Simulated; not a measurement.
In doubt: one-shot GW on d or f shells is unsure, so the values of those runs are not to be relied on.

Rows from a G0W0 calculation on LuAlO3 (Pnma) (G0W0 on LDA, plane waves, PAW; 2×2×2 mesh, 431 empty bands, screening to 96 eV), in eV. Spin-orbit coupling is left out.

| row | Σx | Σc | Vxc | Z |
| --- | --- | --- | --- | --- |
| A | -28.79 | 4.85 | -23.23 | 0.79 |
| B | -10.64 | -4.39 | -16.58 | 0.83 |
| C | -29.94 | 4.96 | -24.20 | 0.79 |
| D | -11.14 | -4.48 | -17.26 | 0.83 |
| E | -27.47 | 4.68 | -22.16 | 0.79 |
| F | -10.96 | -4.32 | -16.66 | 0.84 |

Which rows are filled states and which are empty ones, and how can one tell?

Filled: A, C and E. Empty: B, D and F. The sign of Σc tells: for a filled state bare exchange, which holds its interaction with itself, lies below Vxc (Σx − Vxc is -5.3 eV or lower here) and screening gives part back as a positive Σc. For an empty state Σx lies above Vxc (+5.7 eV or more) and the Coulomb hole leaves Σc negative.

Run time: 4.5 s on 1 × NVIDIA GB200 (shared by up to 2 runs) with 24 threads of Arm Neoverse V2, shared host (G0W0, LDA, LuAlO3, 20 atoms, k-mesh 2×2×2, cutoff 420 eV, 431 empty bands, screening cutoff 96 eV, contour deformation).

[Runs of the session that timed out or met a known fault of the program may be left out.]

[Cells called generated may have been cut or substituted from an entry of the Crystallography Open Database or the Materials Project.]

[Hosts, paths, dates, database ids (printed as entryN), source tags and the programs' standing remarks are cut or masked in the printed files.]
